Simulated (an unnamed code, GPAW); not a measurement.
# How BeH2S2 (model structure) absorbs and reflects light, part 2 of 2

Aim: the dielectric function of BeH2S2 (model structure), and the optical constants that follow from it. The structure is a model built here, which may or may not match a known phase. It was built so: All Mg replaced by Be and O replaced by S in the C2/m structure of MgH2O2. The cell is first relaxed with the unnamed code.

GPAW 26.7.0; DFT, RPBE, plane-wave PAW (GPAW data sets), scalar-relativistic, RPA, optical limit.

So far: Set-up; Relaxation.

### Step 3. Ground state

First the ground state: is it a metal or has it a gap?

This step: DFT, RPBE, plane-wave PAW (GPAW data sets), scalar-relativistic, ground state (GPAW 26.7.0).

The input, gs.py:

```python
from ase import Atoms
from ase.dft.bandgap import bandgap
from gpaw import GPAW, PW, FermiDirac

atoms = Atoms(['S', 'S', 'Be', 'H', 'H'],
              cell=[[3.10721420, -1.79432976, 0.02081517],
                    [3.10721420, 1.79432976, 0.02081517],
                    [0.03648813, 0.00000000, 7.62257862]],
              scaled_positions=[[0.66466727, 0.66466727, 0.14761598],
                                [0.33533273, 0.33533273, 0.85238402],
                                [0.00000000, 0.00000000, 1.00000000],
                                [0.66228474, 0.66228474, 0.32552097],
                                [0.33771526, 0.33771526, 0.67447903]],
              pbc=[True, True, True])
atoms.calc = GPAW(mode=PW(450), xc='RPBE', kpts={'size': (7, 7, 3), 'gamma': True},
                  occupations=FermiDirac(0.05), maxiter=150, txt='gs.txt')
print('energy (eV)', atoms.get_potential_energy())
print('Fermi level (eV)', atoms.calc.get_fermi_level())
print('valence electrons', atoms.calc.get_number_of_electrons())
print('gap (eV)', bandgap(atoms.calc, output=None)[0])
print('direct gap (eV)', bandgap(atoms.calc, direct=True, output=None)[0])
atoms.calc.write('gs.gpw')
```

On the command line:

```bash
$ OMP_NUM_THREADS=1 python gs.py
```

Numbers of over 12 decimals in the logs are rounded to 6 here.

Output:

```text
__  _  _
 | _ |_)|_||  |
 |__||  | ||/\| - 26.7.0

Versions:
  Python: 3.12.14
  ASE:    3.29.0
  Numpy:  2.5.5
  Scipy:  1.18.1
  Libxc:  7.0.0

Input parameters:
  mode=PW(ecut=450.000000),
  kpts=MonkhorstPack(size=(7, 7, 3), gamma=True),
  maxiter=150,
  occupations=Occupations(name='fermi-dirac', width=0.05, fixmagmom=False),
  xc=XC(name='RPBE')

Diagonalizing LCAO Hamiltonian
Converting LCAO to pw mode

       Be

            S

            H

                 H

                 S

Atoms  # Å, Bohr magnetons
|   | symbol |        x |         y |        z |    initial magnetic moments |
| 0 |      S | 4.135913 | -0.000000 | 1.152885 | ( 0.0000,  0.0000,  0.0000) |
| 1 |      S | 2.115003 | -0.000000 | 6.511324 | ( 0.0000,  0.0000,  0.0000) |
| 2 |     Be | 0.036488 |  0.000000 | 7.622579 | ( 0.0000,  0.0000,  0.0000) |
| 3 |      H | 4.127599 | -0.000000 | 2.508880 | ( 0.0000,  0.0000,  0.0000) |
| 4 |      H | 2.123318 | -0.000000 | 5.155329 | ( 0.0000,  0.0000,  0.0000) |

Unit cell  # Å
| periodic |        x |         y |        z |  lengths |    angles |
|      yes | 3.107214 | -1.794330 | 0.020815 | 3.588152 | 89.430115 |
|      yes | 3.107214 |  1.794330 | 0.020815 | 3.588152 | 89.430115 |
|      yes | 0.036488 |  0.000000 | 7.622579 | 7.622666 | 60.009364 |

Number of symmetries: 4
Symmetry operations  # r_c * U_cc + t_c -> r_c
|   | kind |            matrix            |
| 0 |  E   |  1, 0, 0,  0, 1, 0,  0, 0, 1 |
| 1 |  σ   |  0, 1, 0,  1, 0, 0,  0, 0, 1 |
| 2 |  C2  |  0,-1, 0, -1, 0, 0,  0, 0,-1 |
| 3 |  i   | -1, 0, 0,  0,-1, 0,  0, 0,-1 |

BZ-sampling:
  Number of BZ points: 147
  Number of IBZ points: 44

  Monkhorst-Pack size: [7, 7, 3]
  Monkhorst-Pack shift: [0, 0, 0]

K-points  # in reciprocal-cell coordinates
|     |                                coordinates |     weight |
|   0 | (  0.00000000,   0.00000000,   0.00000000) | 0.00680272 |
|   1 | (  0.00000000,   0.00000000,   0.33333333) | 0.01360544 |
|   2 | (  0.14285714,  -0.14285714,   0.00000000) | 0.01360544 |
|   3 | (  0.14285714,  -0.14285714,   0.33333333) | 0.02721088 |
|   4 | (  0.14285714,   0.00000000,  -0.33333333) | 0.02721088 |
|   5 | (  0.14285714,   0.00000000,   0.00000000) | 0.02721088 |
|   6 | (  0.14285714,   0.00000000,   0.33333333) | 0.02721088 |
|   7 | (  0.14285714,   0.14285714,  -0.33333333) | 0.01360544 |
|   8 | (  0.14285714,   0.14285714,   0.00000000) | 0.01360544 |
|   9 | (  0.14285714,   0.14285714,   0.33333333) | 0.01360544 |
| ... |                                            |            |
|  43 | (  0.42857143,   0.42857143,   0.33333333) | 0.01360544 |

Plane wave coefficients: 1862
Cutoff: 450.000000 eV

Spin-components: 1 (collinear spins)
Bands:           14
Projectors:      19
Spin-degeneracy: 2
Datatype:        complex128

Parallelization:
  kpt:    1
  domain: 1
  band:   1

Density:
  Valence electrons: 16.0
  Components: 1
  Grid points: [18 18 40]
  Charge: 0.0  # |e|

Potential:
  Grid points: [18 18 40]

species:
  S:
    name:    Sulfur
    id:
    Z:       16.0
    valence: 6
    core:    10
    charge:  0.0  # [|e|]
    compensation charges:
      type: gauss
      rc: 0.24  # [Å]
      lmax: 2
    cutoffs:
      filter: 1.77  # [Å]
      core: 1.66  # [Å]
    projectors
    | kind |    occ | energy [eV] | rcut [Å] |
    |   3s |  2.000 |     -17.247 |    0.974 |
    |   3p |  4.000 |      -6.991 |    0.979 |
    |    s |        |       9.964 |    0.974 |
    |    p |        |      20.220 |    0.979 |
    |    d |        |       0.000 |    0.900 |

    Using partial waves for S as LCAO basis

  Be:
    name:    Beryllium
    id:
    Z:       4.0
    valence: 2
    core:    2
    charge:  0.0  # [|e|]
    compensation charges:
      type: gauss
      rc: 0.25  # [Å]
      lmax: 2
    cutoffs:
      filter: 1.42  # [Å]
      core: 1.77  # [Å]
    projectors
    | kind |    occ | energy [eV] | rcut [Å] |
    |   2s |  2.000 |      -5.629 |    0.794 |
    |   2p |  0.000 |      -2.014 |    0.794 |
    |    s |        |      21.582 |    0.794 |

    Using partial waves for Be as LCAO basis

  H:
    name:    Hydrogen
    id:
    Z:       1.0
    valence: 1
    core:    0
    charge:  0.0  # [|e|]
    compensation charges:
      type: gauss
      rc: 0.15  # [Å]
      lmax: 2
    cutoffs:
      filter: 0.85  # [Å]
      core: 0.53  # [Å]
    projectors
    | kind |    occ | energy [eV] | rcut [Å] |
    |   1s |  1.000 |      -6.572 |    0.476 |
    |    s |        |      20.639 |    0.476 |
    |    p |        |       0.000 |    0.476 |

    Using partial waves for H as LCAO basis

Reference energy: -22147.521642  # eV

eigensolver:
  PPCG
  Converge bands: occupied
  niter=2

density mixing:
  MSR1-Mixer
  Pratt-step length: 0.05
  Maximum mixing coefficient: 0.75
  Old densities: 10
  SVD Regularization: 0.005
  Good broyden scale: 1.0
  Trust region scale: 1.0
  Backstep threshold: 4.0
  History deletion threshold: 6.0
  Fourier metric: weight=20.0, sigma=0.015

occupation numbers:
  Fermi-Dirac:
    width: 0.0500  # eV

poisson solver:
  ecut: 3600.000000  # eV

xc functional:
  name: RPBE with 2 nearest neighbor stencil

convergence criteria:
- Maximum [total energy] change in last 3 cyles: 0.0005 eV / valence electron
- Maximum integral of absolute [dens]ity change: 0.0001 electrons / valence electron
- Maximum integral of absolute [eigenst]ate change: 4e-08 eV^2 / valence electron
maximum number of iterations: 150

SCF iterations
|iter     |      energy | eigst |  dens |
|iter:   1||  -19.307429 | +0.25 |       |
|iter:   2||  -19.265524 | -1.55 | -0.89 |
|iter:   3||  -18.922461 | -1.72 | -0.92 |
|iter:   4||  -18.907745 | -1.74 | -1.45 |
|iter:   5||  -18.872414 | -2.46 | -1.65 |
|iter:   6||  -18.874869 | -3.96 | -2.11 |
|iter:   7||  -18.875002c| -5.07 | -2.80 |
|iter:   8||  -18.875005c| -6.35 | -3.53 |
|iter:   9||  -18.875005c| -7.56c| -4.31c|

Converged in 9 steps
Energy contributions relative to reference atoms: (reference = -22147.521642)

Energy contributions:
  Kinetic:          19.088605
  Coulomb:         -19.854577
  Zero:              0.043354
  External:          0.000000
  Xc:              -18.152387
  Entropy:          -0.000000
  Spinorbit:         0.000000
  ----------------------------
  Free energy:     -18.875005
  Extrapolated:    -18.875005

dipole moment: (-6.621547, -0.000000, -8.118636)  # |e|*Ang

Fermi level: 2.580
Eigenvalues  # (at kpt = [0.000, 0.000, 0.000])
| band index |      eig [eV] | occ [0-2] |
|          0 |       -12.558 |     2.000 |
|          1 |       -11.224 |     2.000 |
|          2 |        -5.616 |     2.000 |
|          3 |        -2.484 |     2.000 |
|          4 |         0.746 |     2.000 |
|          5 |         0.747 |     2.000 |
|          6 |         1.020 |     2.000 |
|          7 |         1.024 |     2.000 |
|          8 |         3.892 |     0.000 |
|          9 |         5.106 |     0.000 |
|         10 |         7.010 |     0.000 |
|         11 |         7.152 |     0.000 |
|         12 |         7.157 |     0.000 |
|         13 |         9.045 |     0.000 |

Gap: 2.503 eV
Transition (v -> c):
  (s=0, k=22, n=7, [0.29, 0.29, 0.00]) -> (s=0, k=0, n=8, [0.00, 0.00, 0.00])
Direct/indirect transitions are different
Direct gap: 2.838 eV
Transition at: (s=0, k=5, n=7, [0.14, 0.00, 0.00])

--- standard output ---
energy (eV) -18.875005
Fermi level (eV) 2.579963
valence electrons 16.0
gap (eV) 2.502640
direct gap (eV) 2.837549
```

This step gave:

| Quantity | Value |
| --- | --- |
| energy | -18.88 eV |
| Fermi energy | 2.580 eV |
| gap on the k-mesh | 2.503 eV |
| direct gap on the mesh | 2.838 eV |
| electrons | 16 |

There is a gap, 2.50 eV on this mesh (points off the mesh can give less), so no carriers' term is needed.

### Step 4. Bands for the response

At the fixed density, many empty bands are solved on the mesh of the response, since the spectrum sums over them.

This step: DFT, RPBE, plane-wave PAW (GPAW data sets), scalar-relativistic, bands at fixed density (GPAW 26.7.0).

The input, nscf.py:

```python
from ase.dft.bandgap import bandgap
from gpaw import GPAW, FermiDirac

calc = GPAW('gs.gpw').fixed_density(kpts={'size': (8, 8, 4), 'gamma': True}, nbands=43, convergence={'bands': 37},
                                    occupations=FermiDirac(0.001), txt='nscf.txt')
print('gap (eV)', bandgap(calc, output=None)[0])
print('direct gap (eV)', bandgap(calc, direct=True, output=None)[0])
print('top band over the Fermi level (eV)', min(calc.get_eigenvalues(kpt=k)[36] for k in range(len(calc.get_ibz_k_points()))) - calc.get_fermi_level())
calc.write('full.gpw', mode='all')
```

On the command line:

```bash
$ OMP_NUM_THREADS=1 python nscf.py
```

Output:

```text
Diagonalizing LCAO Hamiltonian
Converting LCAO to pw mode
convergence criteria:
- Maximum integral of absolute [eigenst]ate change: 4e-08 eV^2 / valence electron
maximum number of iterations: 150

SCF iterations
|iter     |      energy | eigst |  dens |
|iter:   1||             | +3.48 |       |
|iter:   2||             | +2.15 |       |
|iter:   3||             | +1.12 |       |
|iter:   4||             | +0.14 |       |
|iter:   5||             | -0.74 |       |
|iter:   6||             | -1.55 |       |
|iter:   7||             | -2.44 |       |
|iter:   8||             | -3.24 |       |
|iter:   9||             | -4.12 |       |
|iter:  10||             | -4.93 |       |
|iter:  11||             | -5.82 |       |
|iter:  12||             | -6.60 |       |
|iter:  13||             | -7.18 |       |
|iter:  14||             | -7.71c|       |
SCF steps: 14
  __  _  _
 | _ |_)|_||  |
 |__||  | ||/\| - 26.7.0

Versions:
  Python: 3.12.14
  ASE:    3.29.0
  Numpy:  2.5.5
  Scipy:  1.18.1
  Libxc:  7.0.0

Input parameters:
  mode=PW(ecut=450.000000),
  convergence={'bands': 37},
  gpts=array([18, 18, 40]),
  kpts=MonkhorstPack(size=(8, 8, 4), gamma=True),
  maxiter=150,
  nbands=43,
  occupations=Occupations(name='fermi-dirac', width=0.001, fixmagmom=False),
  parallel={},
  xc=XC(name='RPBE')

--- standard output ---
gap (eV) 2.483472
direct gap (eV) 2.804386
top band over the Fermi level (eV) 20.727018
```

This step gave:

| Item | Value |
| --- | --- |
| gap on the k-mesh | 2.483 eV |
| direct gap on the mesh | 2.804 eV |

### Step 5. Dielectric function, RPA

Local fields let the induced charge screen the field inside the cell, which as a rule lowers ε, most along directions where the density is uneven.

This step: DFT, RPBE, plane-wave PAW (GPAW data sets), scalar-relativistic, RPA, optical limit (GPAW 26.7.0).

The input, df.py:

```python
from gpaw.response.df import DielectricFunction

df = DielectricFunction('full.gpw', frequencies={'type': 'nonlinear', 'domega0': 0.03, 'omega2': 8},
                        ecut=50,
                        eta=0.2,
                        nbands=37,
                        txt='df.txt')
for direction in ['x', 'y', 'z']:
    df.get_dielectric_function(xc='RPA', direction=direction, filename=f'df_{direction}.csv')
```

On the command line:

```bash
$ OMP_NUM_THREADS=1 python df.py
```

Output:

```text
Using integrator: PointIntegrator
NonLinearFrequencyDescriptor(from 0.000 to 39.119 eV, 432 points)
Nonperiodic BCs:  [False False False]
Using integrator: PointIntegrator
NonLinearFrequencyDescriptor(from 0.000 to 39.119 eV, 432 points)
Nonperiodic BCs:  [False False False]

Calculating chi0 body with:
    Ground state adapter containing:
    Number of spins: 1
    Number of kpoints: 256
    Number of irreducible kpoints: 78
    Number of completely occupied states: 8
    Number of partially occupied states: 8

    Linear response parametrization:
    q_c: [0.0, 0.0, 0.0]
    Number of frequency points: 432
    Planewave cutoff: 50.0
    Number of bands: 37
    Number of planewaves: 69
    Broadening (eta): 0.2

Integrating chi0 body.

Symmetries of q_c:
    Direct symmetries (Uq -> q): 4
    Indirect symmetries (TUq -> q): 0
In total 4 allowed symmetries.

78 groups of equivalent kpoints. 69.53125% reduction.

Integral kind: spectral function

Calculating chi0 optical extensions with:
    Ground state adapter containing:
    Number of spins: 1
    Number of kpoints: 256
    Number of irreducible kpoints: 78
    Number of completely occupied states: 8
    Number of partially occupied states: 8

    Linear response parametrization:
    Number of frequency points: 432
    Planewave cutoff: 50.0
    Number of bands: 37
    Number of planewaves: 69
    Broadening (eta): 0.2
Integrating chi0 head and wings.

Symmetries of q_c:
    Direct symmetries (Uq -> q): 4
    Indirect symmetries (TUq -> q): 0
In total 4 allowed symmetries.

78 groups of equivalent kpoints. 69.53125% reduction.

Integral kind: spectral function wings
```

This step gave:

| Item | Value |
| --- | --- |
| electronic dielectric constant ε∞, mean over x, y and z (by symmetry where fewer were run) | 3.363 |
| centre of weight of the strongest loss peak in the window | 16.93 eV |

The Im ε has structure finer than the step of the table below, so its rows give means over 1 eV, whole bins alone (the curve runs from 0 to 20.7 eV). Peaks (eV: height): E ∥ x or y 4.5: 3.17, 6.4: 7.92, 7.7: 5.47; E ∥ z 7.7: 1.63, 8.8: 2.32, 13.3: 3.03.

Sum at mesh points, not converged in k; values under the direct gap are tails of Lorentzian lines. The Im ε by photon energy; means over each step:

```csv
photon energy (eV),E ∥ x or y,E ∥ z
1,0.0345,0.00823
2,0.114,0.0198
3,0.724,0.0541
4,1.68,0.290
5,1.92,0.478
6,4.72,0.736
7,5.05,1.32
8,4.13,1.48
9,2.25,2.19
10,1.91,2.01
11,1.76,2.56
12,1.40,2.66
13,1.17,2.86
14,1.15,2.58
15,0.989,1.77
16,0.581,1.24
17,0.488,0.889
18,0.402,0.640
19,0.382,0.555
20,0.353,0.465
```

The reflectivity at normal incidence has structure finer than the step of the table below, so its rows give means over 1 eV, whole bins alone (the curve runs from 0 to 20.7 eV). Peaks (eV: height): E ∥ x or y 4.4: 19.0, 6.5: 33.1, 8.0: 34.0, 10.9: 19.1, 15.3: 22.3; E ∥ z 8.7: 13.0, 14.5: 25.3, 15.5: 26.1, 16.9: 25.0.

Sum at mesh points, not converged in k. Reflectivity at normal incidence against photon energy; means over each step:

```csv
photon energy (eV),E ∥ x or y (%),E ∥ z (%)
1,10.6,5.37
2,11.7,5.66
3,13.9,6.31
4,16.2,7.20
5,15.2,7.67
6,24.4,8.67
7,26.4,10.1
8,30.9,9.76
9,22.1,12.1
10,17.2,10.8
11,17.3,13.5
12,17.2,14.5
13,13.0,17.4
14,13.1,23.0
15,18.7,23.0
16,14.2,22.5
17,10.1,23.9
18,6.31,16.6
19,4.75,13.0
20,3.37,10.3
```

Sum at mesh points, not converged in k; values under the direct gap are tails of Lorentzian lines. Loss function −Im 1/ε at q → 0 against energy loss; read off at these points:

```csv
energy loss (eV),E ∥ x or y,E ∥ z
0.00,0,0
0.50,0.00108,6.0e-4
1.00,0.00226,0.00123
1.50,0.00370,0.00193
2.00,0.00588,0.00278
2.50,0.0116,0.00394
3.00,0.0290,0.00601
3.50,0.0461,0.0137
4.00,0.0466,0.0320
4.50,0.115,0.0500
5.00,0.0675,0.0443
5.50,0.0640,0.0657
6.00,0.0826,0.0647
6.50,0.117,0.0844
7.00,0.221,0.100
7.50,0.181,0.138
8.00,0.234,0.149
8.50,0.378,0.124
9.00,0.435,0.193
9.50,0.509,0.220
10.00,0.502,0.209
10.50,0.519,0.197
11.00,0.584,0.231
11.50,0.611,0.261
12.00,0.727,0.282
12.50,0.830,0.294
13.00,0.822,0.302
13.50,0.830,0.326
14.00,0.844,0.401
14.50,0.848,0.466
15.00,0.935,0.568
15.50,1.54,0.608
15.73,1.71,0.719
16.00,1.60,0.851
16.50,1.62,0.791
17.00,1.62,1.06
17.50,1.58,1.52
18.00,1.24,1.53
18.50,1.18,1.57
19.00,1.09,1.73
19.50,0.987,1.68
19.69,0.928,1.77
20.00,0.875,1.70
20.50,0.717,1.57
```

The Im ε, E ∥ x or y has structure finer than the step of the table below, so its rows give means over 1 eV, whole bins alone (the curve runs from 0 to 20.7 eV). Peaks (eV: height): without local fields 4.5: 3.39, 6.4: 11.2, 7.6: 6.58; with local fields 4.5: 3.17, 6.4: 7.92, 7.7: 5.47.

Sum at mesh points, not converged in k; values under the direct gap are tails of Lorentzian lines. Im ε, E ∥ x or y against photon energy; means over each step:

```csv
photon energy (eV),without local fields,with local fields
1,0.0387,0.0345
2,0.122,0.114
3,0.711,0.724
4,1.74,1.68
5,2.11,1.92
6,6.88,4.72
7,6.20,5.05
8,4.43,4.13
9,2.68,2.25
10,2.54,1.91
11,2.27,1.76
12,1.70,1.40
13,1.42,1.17
14,1.20,1.15
15,0.749,0.989
16,0.511,0.581
17,0.430,0.488
18,0.390,0.402
19,0.347,0.382
20,0.320,0.353
```

From ε follow the optical constants at some laser and lamp lines:

```csv
wavelength (nm),n xy,k xy,R (%) xy,1/α xy,n z,k z,R (%) z,1/α z
1550,1.95,0.007,10.4,19 µm,1.60,0.002,5.3,62 µm
1064,1.97,0.010,10.7,8.2 µm,1.61,0.003,5.4,28 µm
800,1.99,0.015,11.0,4.2 µm,1.61,0.004,5.5,15 µm
633,2.03,0.024,11.6,2.1 µm,1.62,0.006,5.6,8.7 µm
532,2.09,0.039,12.4,1.1 µm,1.63,0.008,5.8,5.6 µm
405,2.20,0.174,14.4,186 nm,1.67,0.015,6.3,2.1 µm
308,2.27,0.283,15.8,86 nm,1.73,0.085,7.2,287 nm
```

Below the direct gap, k and the depth come from the tails of the Lorentzian lines, not from transitions.

Rows near the edge hang on the gap, which this functional as a rule makes too small, and phonon-assisted absorption is left out.

### Step 6. What came out

- electronic dielectric constant ε∞, mean over x, y and z (by symmetry where fewer were run) (RPA): 3.36
- centre of weight of the strongest loss peak in the window, first axis: 16.9 eV

What this shows: At this level (RPBE, RPA) BeH2S2 has a mean ε∞ = 3.36 and n = 1.95 at 1550 nm (E ∥ x). The cell grew by 60.6 % in volume. On the mesh the gap is 2.48 eV and the least direct gap 2.80 eV, so on this mesh the band edges lie at different points. Local fields change the static value along x from 4.23 to 3.77 (-11 %). The static values by axis are 3.77 (xy), 2.55 (z). Excitons and phonon-assisted transitions are missing; RPBE gaps are as a rule too small, which pulls the onset down and ε∞ up. The curves end at 21 eV, about where the summed bands run out. The cell grew by 61 % in the relaxation, which can come from the guessed start or, where layers or molecules are weakly bound, from the missing dispersion term; a larger cell lowers ε. The sum runs over mesh points 0.25 Å⁻¹ apart with no interpolation, so peaks are partly noise of the mesh and static values carry its error.

[Machine, clock and banner lines and Python warnings are left out of the logs.]

[Logs are printed without paths, hosts, clocks, repeated set-up lines and the standing remarks that a program may print on its own settings, such as how far it seeks lower states.]

[Hosts, paths, dates, database ids (printed as entryN), source tags and the programs' standing remarks are cut or masked in the printed files.]
